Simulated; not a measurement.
Computed results, one entry a study.

## Magnetic state of YCo2Ge2 from several starts

Symmetry: I4/mmm, No. 139, tetragonal system. Conventional cell: a = 3.931 Å, b = 3.931 Å, c = 10.051 Å, α = 90.00°, β = 90.00°, γ = 90.00°. Nearest to Y lie 8 Ge at 3.07 Å and 8 Co at 3.19 Å. Co has 4 Ge at 2.31 Å and 4 Co at 2.78 Å and 4 Y at 3.19 Å nearest. Ge has 4 Co at 2.31 Å and 1 Ge at 2.59 Å and 4 Y at 3.07 Å nearest. Farther neighbours are not listed.

```xyz
5
Lattice="-1.9654 1.9654 5.0255 1.9654 -1.9654 5.0255 1.9654 1.9654 -5.0255" Properties=species:S:1:pos:R:3 pbc="T T T"
Y     0.0000    0.0000    0.0000
Co    0.0000    1.9654    2.5128
Co    1.9654    0.0000    2.5128
Ge    0.0000    0.0000    6.3209
Ge    0.0000    0.0000    3.7301
```

| Item | Value |
| --- | --- |
| method | LDA; plane-wave spin-polarised DFT, collinear, default PAW files, self-consistent single point (and 1 further level or step) |
| program | unnamed code |
| settings of one run | cutoff 420 eV, 12×12×12 k-mesh, Fermi-Dirac occupations, smearing width 0.15 eV, start orbitals atoms, PAW set soft 2 |
| cost | 2 runs, 2.4 min in all on 4 threads of Intel Xeon 6975P-C (Granite Rapids), shared host (the runs of this entry) |
| notes | The program’s warnings: seeded moment not kept. Functional: LDA. The cell is a computed entry of a database, at its computed volume; whether it is the phase that this substance takes at low temperature was not checked, so the results belong to this structure alone. |
| lowest state found | non-magnetic |
| starts that kept a moment | 0 of 2 |

None of the 2 starts keeps a moment, so these runs find no magnetism at this level; orders in larger cells may still exist. The runs' energies spread over under 0.001 meV an atom.

[Logs and program files are shortened in this print: banners, set-up blocks, solver, clock and traceback lines can be left out without a mark of their own.]

[Logs are printed without paths, hosts, clocks, repeated set-up lines and the standing remarks that a program may print on its own settings, such as how far it seeks lower states.]

[Hosts, paths, dates, database ids (printed as entryN), source tags and the programs' standing remarks are cut or masked in the printed files.]

[Where a cell is said to come from a database of computed structures, the database is the Materials Project.]
